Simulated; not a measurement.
# Charge state 0 of S_Cd in CdS (P6_3mc)

How does the lattice of CdS (P6_3mc) respond to S_Cd at charge 0, and which states lie at the filling edge? The model is a cell of 72 host atoms with 1 Cd taken out and 1 S put in.

Method: plane-wave PAW DFT, r2SCAN; relaxation and single points of a defect supercell.

## Step 1: Starting point

The cell holds 72 atoms: 35 Cd and 37 S. Cell: a = 12.492 Å, b = 12.492 Å, c = 13.535 Å, α = 90.0°, β = 90.0°, γ = 120.0°. It derives from CdS (space group P6_3mc). Nearest the centre at fractional (0.444, 0.556, 0.500): S38 at 0.00 Å, S11 at 2.54 Å, S43 at 2.54 Å, S35 at 2.54 Å, S40 at 2.55 Å, Cd9 at 4.15 Å, Cd13 at 4.15 Å, Cd41 at 4.15 Å.

Structure file:

```xyz
72
Lattice="12.4917 0.0000 0.0000 -6.2458 10.8181 0.0000 0.0000 0.0000 13.5350" Properties=species:S:1:pos:R:3 pbc="T T T"
Cd    2.0819    1.2020    3.3845
Cd    0.0000    2.4040    0.0007
S     2.0819    1.2020    5.9344
S     0.0000    2.4040    2.5506
Cd    2.0819    1.2020   10.1520
Cd    0.0000    2.4040    6.7682
S     2.0819    1.2020   12.7019
S     0.0000    2.4040    9.3181
Cd    0.0000    4.8080    3.3845
Cd   -2.0819    6.0101    0.0007
S     0.0000    4.8080    5.9344
S    -2.0819    6.0101    2.5506
Cd    0.0000    4.8080   10.1520
Cd   -2.0819    6.0101    6.7682
S     0.0000    4.8080   12.7019
S    -2.0819    6.0101    9.3181
Cd   -2.0819    8.4141    3.3845
Cd   -4.1639    9.6161    0.0007
S    -2.0819    8.4141    5.9344
S    -4.1639    9.6161    2.5506
Cd   -2.0819    8.4141   10.1520
Cd   -4.1639    9.6161    6.7682
S    -2.0819    8.4141   12.7019
S    -4.1639    9.6161    9.3181
Cd    6.2458    1.2020    3.3845
Cd    4.1639    2.4040    0.0007
S     6.2458    1.2020    5.9344
S     4.1639    2.4040    2.5506
Cd    6.2458    1.2020   10.1520
Cd    4.1639    2.4040    6.7682
S     6.2458    1.2020   12.7019
S     4.1639    2.4040    9.3181
Cd    4.1639    4.8080    3.3845
Cd    2.0819    6.0101    0.0007
S     4.1639    4.8080    5.9344
S     2.0819    6.0101    2.5506
Cd    4.1639    4.8080   10.1520
S     2.0819    6.0101    6.7682
S     4.1639    4.8080   12.7019
S     2.0819    6.0101    9.3181
Cd    2.0819    8.4141    3.3845
Cd    0.0000    9.6161    0.0007
S     2.0819    8.4141    5.9344
S     0.0000    9.6161    2.5506
Cd    2.0819    8.4141   10.1520
Cd    0.0000    9.6161    6.7682
S     2.0819    8.4141   12.7019
S     0.0000    9.6161    9.3181
Cd   10.4097    1.2020    3.3845
Cd    8.3278    2.4040    0.0007
S    10.4097    1.2020    5.9344
S     8.3278    2.4040    2.5506
Cd   10.4097    1.2020   10.1520
Cd    8.3278    2.4040    6.7682
S    10.4097    1.2020   12.7019
S     8.3278    2.4040    9.3181
Cd    8.3278    4.8080    3.3845
Cd    6.2458    6.0101    0.0007
S     8.3278    4.8080    5.9344
S     6.2458    6.0101    2.5506
Cd    8.3278    4.8080   10.1520
Cd    6.2458    6.0101    6.7682
S     8.3278    4.8080   12.7019
S     6.2458    6.0101    9.3181
Cd    6.2458    8.4141    3.3845
Cd    4.1639    9.6161    0.0007
S     6.2458    8.4141    5.9344
S     4.1639    9.6161    2.5506
Cd    6.2458    8.4141   10.1520
Cd    4.1639    9.6161    6.7682
S     6.2458    8.4141   12.7019
S     4.1639    9.6161    9.3181
```

Screening for the image-charge correction: ε∞ = (6.29, 6.29, 6.38), ε0 = (9.82, 9.82, 10.49), computed on the host (DFPT, PBEsol, on the r2SCAN cell), and a cell off the functional's own equilibrium shifts the ionic part.

The cell's shortest repeat is 12.5 Å.

## Step 2: Relaxing the atoms, r2SCAN

Each atom starts 0.05 Å or so off its site in a random direction: a symmetric start keeps its symmetry, and would miss off-centre moves and Jahn–Teller distortions. Forces are taken at one point at (¼, ¼, ¼).

Contents of q0.relax/input.yaml:

```yaml
crystal:
  lattice:
    - [4.16389211, -3.0e-08, 0.0]
    - [-2.08194603, 3.60603636, 0.0]
    - [0.0, 0.0, 6.76750658]
  atoms:
    - { symbol: Cd, position: [0.66666667, 0.33333333, 0.50010523] }
    - { symbol: Cd, position: [0.33333333, 0.66666667, 0.00010523] }
    - { symbol: S, position: [0.66666667, 0.33333333, 0.87689477] }
    - { symbol: S, position: [0.33333333, 0.66666667, 0.37689477] }
  supercell: [3, 3, 2]
  defects: [{ substitution: { at: 37, symbol: S } }]
basis:
  ecutwfc: 500
  xc_grid: 2
hamiltonian:
  xc: r2scan
  pseudopotentials: { kind: paw, paw: { folder: soft_1 } }
kpoints:
  mp_grid: { grid: [1, 1, 1], shift: [0.25, 0.25, 0.25] }
scf:
  occupations: { method: fixed }
  max_iter: 80
output:
  forces: true
  charged_corrections: { epsilon: [6.29, 6.29, 6.38], static_epsilon: [9.82, 9.82, 10.49] }
relax:
  f_tol: 0.02
  max_steps: 80
  random_displacement: { amplitude: 0.05, seed: 6065 }
checkpoint:
  write: "../q0.relax.run"
  compress: false
  write_wavefunctions: true
  write_every: 100000
```

On the command line:

```sh
dft run input.yaml --threads 6 --pin off --max-ram 37683MiB --backend cuda --events-out ev --progress --plain --runs-dir out
```

Numbers of over 12 decimals in the logs are rounded to 6 here.

What it wrote:

```text
[... repeated set-up lines and file paths are left out, and long positions are rounded to six places ...]
Engine: dft, x86_64-unknown-linux-gnu
Pseudopotentials: kind: paw
Pseudopotential: Cd, paw, valence charge 20, recommended cutoff 500 eV (meta_gga), soft_1/Cd.paw
Pseudopotential: S, paw, valence charge 6, recommended cutoff 500 eV (meta_gga), soft_1/S.paw
Functional definition: r2SCAN
  parameter k0 = 0.174
  parameter k1 = 0.065
  parameter a1 = 4.9479
  exchange = r2scan_x(k0 = k0, k1 = k1, a1 = a1)
  correlation = r2scan_c
device memory: the entry about to start is reckoned to put 8.5 GiB on a device that reports 67.2 GiB free
GPU FFT provider: cuFFT
GPU libraries: cuBLAS 13.8.2, cuFFT 12.4.0, cuSOLVER 12.3.4
Crystal: 72 atoms, lattice volume = 1829.072 Å³
Basis set: ecut = 500 eV, 46549 PW (Γ), exchange–correlation on 192×192×200 points (8 copies of the dense FFT grid, shifted against one another)
Bands: 554, of which v1, the nominal top of the filled ones, is band 461 counted from 1 (460 counted from 0)
Symmetry: 1 space group operations
k-points: 1
Non-local potential: Cd, projectors of the file, l = 0: 3, l = 1: 2, l = 2: 2, l = 3: 1
Non-local potential: S, projectors of the file, l = 0: 2, l = 1: 2, l = 2: 1
PAW form: soft (Blöchl's): semilocal exchange-correlation on the pseudo side does not see the compensation charge
PAW frozen core: Cd, regenerated for the run's functional (the file was generated under x = pbe(κ = 0.804, μ = 0.219515), c = pbe(β = 0.066725))
PAW frozen core: S, regenerated for the run's functional (the file was generated under x = pbe(κ = 0.804, μ = 0.219515), c = pbe(β = 0.066725))
PAW one-centre angular grid: Cd, 590 points (default); XC on 160 Gauss nodes
PAW one-centre angular grid: S, 302 points (default); XC on 160 Gauss nodes
Initial density: superposition of atomic densities (chi_scale 0.1, normalization cell, long waves kept (reshape's long-wave potential 0.36 eV rms))
Initial wavefunctions: pseudopotential atomic-orbital guess
GPU buffer pool allocated for 921600 grid points (all kernels)
GPU transforms: local potential and band sums: pruned to the plane-wave sphere, on 96×96×100
Functional: x = r2scan, c = r2scan; τ floored in thin density (d = 2e-4 eV/Å³)
SCF iter   1: F=—  HF=-322960.596528 eV  |F-HF|=—  |Δ(HF+E_count)|=         —  Δρ=3.57e-2  dr2=5.25e1  dr2_τ=8.75e-1  ethr=3.10e-3  ⟨swp⟩=5.0  Hψ=1591  notcnv=0  defer=90
preconditioner: auto → Resta (q_TF=auto, 2.434 Å⁻¹)  ε∞=4.3  [insulator: Δε(μ)=0.483 eV  Ē_g=12.178 eV  n_scr=442 (ndim 8)  ℏωp=22.0 eV  f_vac=0.077  ε∞_Penn≈4.3]
SCF iter   2: F=—  HF=-322955.918929 eV  |F-HF|=—  |Δ(HF+E_count)|=    4.68e0  Δρ=1.76e-2  dr2=5.84e0  dr2_τ=8.06e-1  ethr=3.10e-3  ⟨swp⟩=4.0  Hψ=942  notcnv=0  defer=91
SCF iter   3: F=—  HF=-322956.025009 eV  |F-HF|=—  |Δ(HF+E_count)|=   1.06e-1  Δρ=1.09e-2  dr2=2.06e0  dr2_τ=9.35e-2  ethr=6.33e-4  ⟨swp⟩=3.0  Hψ=940  notcnv=0  defer=91
SCF iter   4: F=—  HF=-322956.636131 eV  |F-HF|=—  |Δ(HF+E_count)|=   6.11e-1  Δρ=9.66e-3  dr2=2.90e0  dr2_τ=8.84e-2  ethr=2.24e-4  ⟨swp⟩=4.0  Hψ=793  notcnv=0  defer=91
SCF iter   5: F=—  HF=-322956.394699 eV  |F-HF|=—  |Δ(HF+E_count)|=   2.41e-1  Δρ=5.57e-3  dr2=7.68e-1  dr2_τ=1.16e-2  ethr=2.24e-4  ⟨swp⟩=3.0  Hψ=758  notcnv=0  defer=91
SCF iter   6: F=—  HF=-322956.339106 eV  |F-HF|=—  |Δ(HF+E_count)|=   5.56e-2  Δρ=4.94e-3  dr2=5.74e-1  dr2_τ=1.03e-2  ethr=8.33e-5  ⟨swp⟩=3.0  Hψ=940  notcnv=0  defer=91
SCF iter   7: F=—  HF=-322956.335274 eV  |F-HF|=—  |Δ(HF+E_count)|=   3.83e-3  Δρ=2.23e-3  dr2=1.07e-1  dr2_τ=1.95e-3  ethr=6.23e-5  ⟨swp⟩=2.0  Hψ=471  notcnv=0  defer=90
SCF iter   8: F=—  HF=-322956.343080 eV  |F-HF|=—  |Δ(HF+E_count)|=   7.81e-3  Δρ=1.64e-3  dr2=6.75e-2  dr2_τ=1.43e-3  ethr=1.17e-5  ⟨swp⟩=3.0  Hψ=792  notcnv=0  defer=91
SCF iter   9: F=—  HF=-322956.349687 eV  |F-HF|=—  |Δ(HF+E_count)|=   6.61e-3  Δρ=7.79e-4  dr2=1.37e-2  dr2_τ=2.64e-4  ethr=7.32e-6  ⟨swp⟩=2.0  Hψ=471  notcnv=0  defer=89
SCF iter  10: F=—  HF=-322956.358032 eV  |F-HF|=—  |Δ(HF+E_count)|=   8.35e-3  Δρ=8.41e-4  dr2=1.82e-2  dr2_τ=3.66e-4  ethr=1.49e-6  ⟨swp⟩=2.0  Hψ=790  notcnv=0  defer=87
SCF iter  11: F=—  HF=-322956.365578 eV  |F-HF|=—  |Δ(HF+E_count)|=   7.55e-3  Δρ=2.69e-4  dr2=1.83e-3  dr2_τ=3.87e-5  ethr=1.49e-6  ⟨swp⟩=2.0  Hψ=468  notcnv=0  defer=87
SCF iter  12: F=—  HF=-322956.345878 eV  |F-HF|=—  |Δ(HF+E_count)|=   1.97e-2  Δρ=2.65e-4  dr2=1.84e-3  dr2_τ=4.99e-5  ethr=1.99e-7  ⟨swp⟩=2.0  Hψ=875  notcnv=0  defer=87
SCF iter  13: F=—  HF=-322956.345905 eV  |F-HF|=—  |Δ(HF+E_count)|=   2.65e-5  Δρ=3.01e-4  dr2=2.30e-3  dr2_τ=1.29e-5  ethr=1.99e-7  ⟨swp⟩=1.0  Hψ=467  notcnv=0  defer=87
SCF iter  14: F=—  HF=-322956.345849 eV  |F-HF|=—  |Δ(HF+E_count)|=   5.62e-5  Δρ=2.30e-5  dr2=1.56e-5  dr2_τ=1.86e-6  ethr=1.99e-7  ⟨swp⟩=1.0  Hψ=467  notcnv=0  defer=87
SCF iter  15: F=—  HF=-322956.345852 eV  |F-HF|=—  |Δ(HF+E_count)|=   3.60e-6  Δρ=4.37e-5  dr2=4.69e-5  dr2_τ=8.34e-7  ethr=1.08e-9  ⟨swp⟩=4.0  Hψ=1661  notcnv=0
SCF iter  16: F=-322956.345847 eV  HF=-322956.345851 eV  |F-HF|=4.15e-6  |Δ(HF+E_count)|=   8.45e-7  Δρ=1.58e-5  dr2=6.18e-6  dr2_τ=2.73e-8  ethr=1.08e-9  ⟨swp⟩=2.0  Hψ=1807  notcnv=0
SCF 1 converged in 16 iterations: F = -322956.345847 eV  dr2 = 6.18e-6
  greatest PAW one-centre occupation: 1.002 electrons in one spin orbital (limit 2), on the Cd atom at site 40 (counted from 0), in its partial waves of l = 0
relax step   1: F+E_penalty+E_count = -322956.34584716 eV  Δ(F+E_penalty+E_count) = +0.000e0 eV  max|allowed force component| = 7.764e-1 eV/Å  Δτ_max = 0.0000 Å  (16 SCF iters, dr2 threshold 1.00e-5 eV, accepted)
[... the SCF cycles and remarks between the steps are left out from here to the last step ...]
relax step   2: F+E_penalty+E_count = -322957.15296743 eV  Δ(F+E_penalty+E_count) = -8.071e-1 eV  max|allowed force component| = 1.712e0 eV/Å  Δτ_max = 0.1960 Å  (11 SCF iters, dr2 threshold 3.77e-5 eV, accepted)
relax step   3: F+E_penalty+E_count = -322957.68917516 eV  Δ(F+E_penalty+E_count) = -5.362e-1 eV  max|allowed force component| = 2.262e0 eV/Å  Δτ_max = 0.1947 Å  (11 SCF iters, dr2 threshold 1.00e-4 eV, accepted)
relax step   4: F+E_penalty+E_count = -322958.25000855 eV  Δ(F+E_penalty+E_count) = -5.608e-1 eV  max|allowed force component| = 1.020e0 eV/Å  Δτ_max = 0.1950 Å  (6 SCF iters, dr2 threshold 1.00e-4 eV, accepted)
relax step   5: F+E_penalty+E_count = -322958.59314086 eV  Δ(F+E_penalty+E_count) = -3.431e-1 eV  max|allowed force component| = 7.581e-1 eV/Å  Δτ_max = 0.1949 Å  (6 SCF iters, dr2 threshold 1.00e-4 eV, accepted)
relax step   6: F+E_penalty+E_count = -322958.73390809 eV  Δ(F+E_penalty+E_count) = -1.408e-1 eV  max|allowed force component| = 2.691e-1 eV/Å  Δτ_max = 0.1952 Å  (6 SCF iters, dr2 threshold 1.00e-4 eV, accepted)
relax step   7: F+E_penalty+E_count = -322958.78171275 eV  Δ(F+E_penalty+E_count) = -4.780e-2 eV  max|allowed force component| = 1.486e-1 eV/Å  Δτ_max = 0.1063 Å  (6 SCF iters, dr2 threshold 9.12e-6 eV, accepted)
relax step   8: F+E_penalty+E_count = -322958.78751311 eV  Δ(F+E_penalty+E_count) = -5.800e-3 eV  max|allowed force component| = 3.346e-1 eV/Å  Δτ_max = 0.1279 Å  (7 SCF iters, dr2 threshold 2.78e-6 eV, accepted)
relax step   9: F+E_penalty+E_count = -322958.81251641 eV  Δ(F+E_penalty+E_count) = -2.500e-2 eV  max|allowed force component| = 5.521e-2 eV/Å  Δτ_max = 0.1009 Å  (5 SCF iters, dr2 threshold 3.42e-5 eV, accepted)
SCF iter   1: F=—  HF=-322958.763940 eV  |F-HF|=—  |Δ(HF+E_count)|=         —  Δρ=3.91e-4  dr2=1.90e-3  dr2_τ=4.48e-2  ethr=3.61e-6  ⟨swp⟩=5.0  Hψ=1297  notcnv=0  defer=91
SCF iter   2: F=—  HF=-322958.787721 eV  |F-HF|=—  |Δ(HF+E_count)|=   2.38e-2  Δρ=1.95e-4  dr2=3.58e-4  dr2_τ=4.17e-5  ethr=2.06e-7  ⟨swp⟩=2.0  Hψ=1078  notcnv=0  defer=91
SCF iter   3: F=—  HF=-322958.787950 eV  |F-HF|=—  |Δ(HF+E_count)|=   2.30e-4  Δρ=1.06e-4  dr2=1.21e-4  dr2_τ=8.82e-6  ethr=3.88e-8  ⟨swp⟩=2.0  Hψ=928  notcnv=0  defer=90
SCF iter   4: F=—  HF=-322958.813531 eV  |F-HF|=—  |Δ(HF+E_count)|=   2.56e-2  Δρ=1.40e-5  dr2=4.91e-6  dr2_τ=2.33e-7  ethr=1.32e-8  ⟨swp⟩=2.0  Hψ=928  notcnv=0  defer=87
SCF iter   5: F=—  HF=-322958.813533 eV  |F-HF|=—  |Δ(HF+E_count)|=   1.50e-6  Δρ=5.23e-6  dr2=6.32e-7  dr2_τ=1.77e-8  ethr=5.33e-10  ⟨swp⟩=2.0  Hψ=883  notcnv=0  defer=87
SCF iter   6: F=-322958.813533 eV  HF=-322958.813533 eV  |F-HF|=4.07e-8  |Δ(HF+E_count)|=   2.07e-7  Δρ=1.85e-6  dr2=9.10e-8  dr2_τ=6.04e-9  ethr=1.08e-11  ⟨swp⟩=5.0  Hψ=2086  notcnv=0
SCF 10 converged in 6 iterations: F = -322958.813533 eV  dr2 = 9.10e-8
relax step  10: F+E_penalty+E_count = -322958.81353278 eV  Δ(F+E_penalty+E_count) = -1.016e-3 eV  max|allowed force component| = 1.252e-2 eV/Å  Δτ_max = 0.0102 Å  (6 SCF iters, accepted)
NSCF: frozen V_eff on 1 k-points
the band table was solved once a step of the walk had ended and its energy, with any forces and stress, was formed, with the checks that follow a solve (2797 applications of the Hamiltonian). They found nothing against the state; [...]
iter 1 solved again at ethr=9.89e-12 eV; its pass at ethr=3.10e-3 eV (dr2=9.12e-8 eV) is discarded
SCF iter   1: F=—  HF=-322958.813533 eV  |F-HF|=—  |Δ(HF+E_count)|=         —  Δρ=1.85e-6  dr2=9.10e-8  dr2_τ=6.03e-9  ethr=9.89e-12  ⟨swp⟩=2.0  Hψ=2001  notcnv=0
SCF iter   2: F=-322958.813533 eV  HF=-322958.813533 eV  |F-HF|=3.84e-9  |Δ(HF+E_count)|=   9.43e-9  Δρ=7.60e-7  dr2=2.08e-8  dr2_τ=4.81e-10  ethr=9.87e-12  ⟨swp⟩=4.0  Hψ=1589  notcnv=0
SCF 11 converged in 2 iterations: F = -322958.813533 eV  dr2 = 2.08e-8
NSCF: frozen V_eff on 1 k-points
the band table was solved once a step of the walk had ended and its energy, with any forces and stress, was formed, with the checks that follow a solve (2018 applications of the Hamiltonian). They found nothing against the state; [...]
SCF converged after 2 iterations
Free energy (F): -322958.813533 eV
Harris-Foulkes:  -322958.813533 eV  (|F-HF|=3.84e-9)
Internal energy: -322958.813533 eV  (E = F + TS)
E sigma→0 (E₀):  -322958.813533 eV
Fermi energy:    6.604834 eV
--- Per-component energies (eV) ---
  E_band       = -19024.821282
  E_kinetic    = 19302.363403
  E_local      = -144791.543581  (includes V_loc(G=0)·N_el)
  E_nonlocal   = 5524.695325
  E_hartree    = 65891.709384
  E_xc         = -8297.442082
  E_vxc        = -10863.532131  (∫ρ·V_xc dr)
  E_paw        = -167097.409342  (= ΣΔE_a)
  E_vpaw       = -20656.560505  (= ΣTr[D̂ρ^β])
  E_aug_tail   = 0.000385  (compensation charges beyond the density's cutoff)
  E_vtau       = 676.333216  (kinetic-family band-sum trace: ∫τ·v_τ [+ j·A + Jᵃ·Aᵃ] dr)
  E_ewald      = -93467.358890
  E_core_change = -23.828135  (= ΣΔE_core)
  E_smearing   = -0.000000  (= −TS)
  E_closure    = -0.000000  (closes the sum)
  Σ components = -322958.813533   (vs F -322958.813533, Δ=0.00e0)
--- Forces (eV/Å), atoms counted from 1 ---
  atom   1  Cd     0.00056405     0.00025805    -0.00226765
  atom   2  Cd    -0.00104890    -0.00055194     0.00079433
  [... 6 atoms left out ...]
  atom   9  Cd    -0.00142355     0.00072987    -0.00666292
  [... 1 atom left out ...]
  atom  11  S      0.00294061     0.00712144     0.00608271
  [... 1 atom left out ...]
  atom  13  Cd    -0.00071491     0.00132403    -0.00496195
  [... 21 atoms left out ...]
  atom  35  S     -0.01225868     0.01020571     0.00440318
  [... 1 atom left out ...]
  atom  37  Cd    -0.00148775     0.00655974     0.00736017
  atom  38  S      0.01257616    -0.01013077    -0.00959947
  [... 1 atom left out ...]
  atom  40  S      0.00640405    -0.00238187    -0.00375539
  atom  41  Cd    -0.00175675    -0.00030357     0.00524050
  [... 1 atom left out ...]
  atom  43  S      0.00042232     0.00509388    -0.00605052
  [... 1 atom left out ...]
  atom  45  Cd    -0.00153162    -0.00272715     0.00193363
  [... 27 atoms left out ...]
  max |Σ_I F_I| component: 4.05e-3 eV/Å
--- Band table (eV) ---
  k-point 0: bands = ["-98.0992", "-98.0406", "-98.0378", "-97.9897", [... 546 left out ...] "13.6381", "13.6597", "13.7017", "13.7324"]
--- Relaxed structure (10 steps of the walk, 10 accepted, 0 SCFs on fresh bases) ---
  F+E_penalty+E_count = -322958.81353278 eV   max|allowed force component| = 1.252e-2 eV/Å
  atoms:
    - { symbol: Cd, position: [0.217141, 0.110218, 0.248789] }
    - { symbol: Cd, position: [0.110119, 0.223797, -0.002688] }
    [... 6 atoms left out ...]
    - { symbol: Cd, position: [0.213639, 0.441474, 0.256760] }
    [... 1 atom left out ...]
    - { symbol: S, position: [0.226307, 0.447583, 0.439000] }
    [... 1 atom left out ...]
    - { symbol: Cd, position: [0.220521, 0.436536, 0.738118] }
    [... 21 atoms left out ...]
    - { symbol: S, position: [0.555479, 0.447227, 0.458939] }
    [... 1 atom left out ...]
    - { symbol: Cd, position: [0.569868, 0.432643, 0.757588] }
    - { symbol: S, position: [0.514509, 0.578016, 0.531159] }
    [... 1 atom left out ...]
    - { symbol: S, position: [0.455891, 0.542073, 0.684225] }
    - { symbol: Cd, position: [0.552602, 0.780686, 0.247788] }
    [... 1 atom left out ...]
    - { symbol: S, position: [0.555656, 0.793251, 0.431632] }
    [... 1 atom left out ...]
    - { symbol: Cd, position: [0.559803, 0.775058, 0.746525] }
    [... 27 atoms left out ...]
```

Elapsed: 24 s, on 1 × NVIDIA H100 80GB HBM3 with 6 threads of AMD EPYC 7R13 (Zen 3), shared host; peak memory 3 GiB.

The steps of the relaxation:

```csv
step,energy less that of the first step (eV),largest force component (eV/Å)
1,0.0000,0.7764
2,-0.8071,1.7117
3,-1.3433,2.2624
4,-1.9042,1.0205
5,-2.2473,0.7581
6,-2.3881,0.2691
7,-2.4359,0.1486
8,-2.4417,0.3346
9,-2.4667,0.0552
10,-2.4677,0.0125
```

The atoms that moved most (Å, from the sites as typed, ahead of the random displacement, the mean shift of all atoms taken out):

| atom | dx | dy | dz | length |
| --- | --- | --- | --- | --- |
| S38 | 0.735 | 0.256 | 0.418 | 0.884 |
| Cd37 | 0.253 | -0.114 | 0.099 | 0.294 |
| S35 | -0.018 | 0.043 | 0.274 | 0.278 |
| S40 | 0.227 | -0.133 | -0.060 | 0.270 |
| S43 | -0.095 | 0.181 | -0.095 | 0.225 |
| Cd30 | -0.140 | -0.092 | 0.071 | 0.182 |
| Cd13 | 0.028 | -0.072 | -0.164 | 0.182 |
| Cd33 | -0.140 | 0.062 | 0.060 | 0.164 |

The largest force component ends at 0.0125 eV/Å, within the tolerance of 0.02 eV/Å. The energy fell by 2.47 eV, counted from the randomly displaced start.

Neighbours of S38 at the end:

```
atom  distance (Å)
 S40         2.168
 S35         2.173
 S43         2.815
 S11         3.362
Cd62         3.556
Cd70         3.617
Cd45         3.672
Cd37         3.798
```

Among the atoms that came to bonding distance: S35–S38 2.17 Å (from 2.54); S40–S38 2.17 Å (from 2.55).

(Part 1 of 2 ends here.)

[Logs are printed without paths, hosts, clocks, repeated set-up lines and the standing remarks that a program may print on its own settings, such as how far it seeks lower states.]

[Hosts, paths, dates, database ids (printed as entryN), source tags and the programs' standing remarks are cut or masked in the printed files.]

[A defect's name tells the site on which it was built; relaxed atoms can leave that site.]

[For some hosts the program warned that the k-mesh of the response run may be too coarse for force constants and the static dielectric constant; such warnings are not shown here.]
